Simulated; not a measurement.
Records of electronic-structure calculations.

```
! title: SbBr3 (Pnma): relaxation for a chemical potential
! method: plane-wave PAW DFT, PBEsol; relaxation of a reference phase for chemical potentials; PAW set soft_1
! program: unnamed code
! settings: cutoff 420 eV, 3×3×4 k-mesh, smearing width 0.01 eV, PAW set soft 1
! cost: 1 run, 21 s in all on 8 threads of AMD EPYC 9B45 (Zen 5), shared host (the runs of this entry)
! formation energy from Sb (A7 rhombohedral) and Br (solid Br2 (Cmce)): -0.567 eV/atom
! volume per atom, start and end: 36.26 and 32.92 Å³
! cell vectors at the end, lengths: 8.445, 9.195, 6.783 Å
CELL_PARAMETERS angstrom
8.44488 0.00000 0.00000
0.00000 9.19544 0.00000
0.00000 0.00000 6.78326
ATOMIC_POSITIONS crystal
Sb 0.47627 0.25000 0.49621
Sb 0.02373 0.75000 0.99621
Sb 0.52373 0.75000 0.50379
Sb 0.97627 0.25000 0.00379
Br 0.32346 0.94194 0.63327
Br 0.07202 0.25000 0.64978
Br 0.17654 0.05806 0.13327
Br 0.17654 0.44194 0.13327
Br 0.42798 0.75000 0.14978
Br 0.92798 0.75000 0.35022
Br 0.67654 0.05806 0.36673
Br 0.82346 0.94194 0.86673
Br 0.67654 0.44194 0.36673
Br 0.82346 0.55806 0.86673
Br 0.32346 0.55806 0.63327
Br 0.57202 0.25000 0.85022
```

[Logs are printed without paths, hosts, clocks, repeated set-up lines and the standing remarks that a program may print on its own settings, such as how far it seeks lower states.]

[Hosts, paths, dates, database ids (printed as entryN), source tags and the programs' standing remarks are cut or masked in the printed files.]
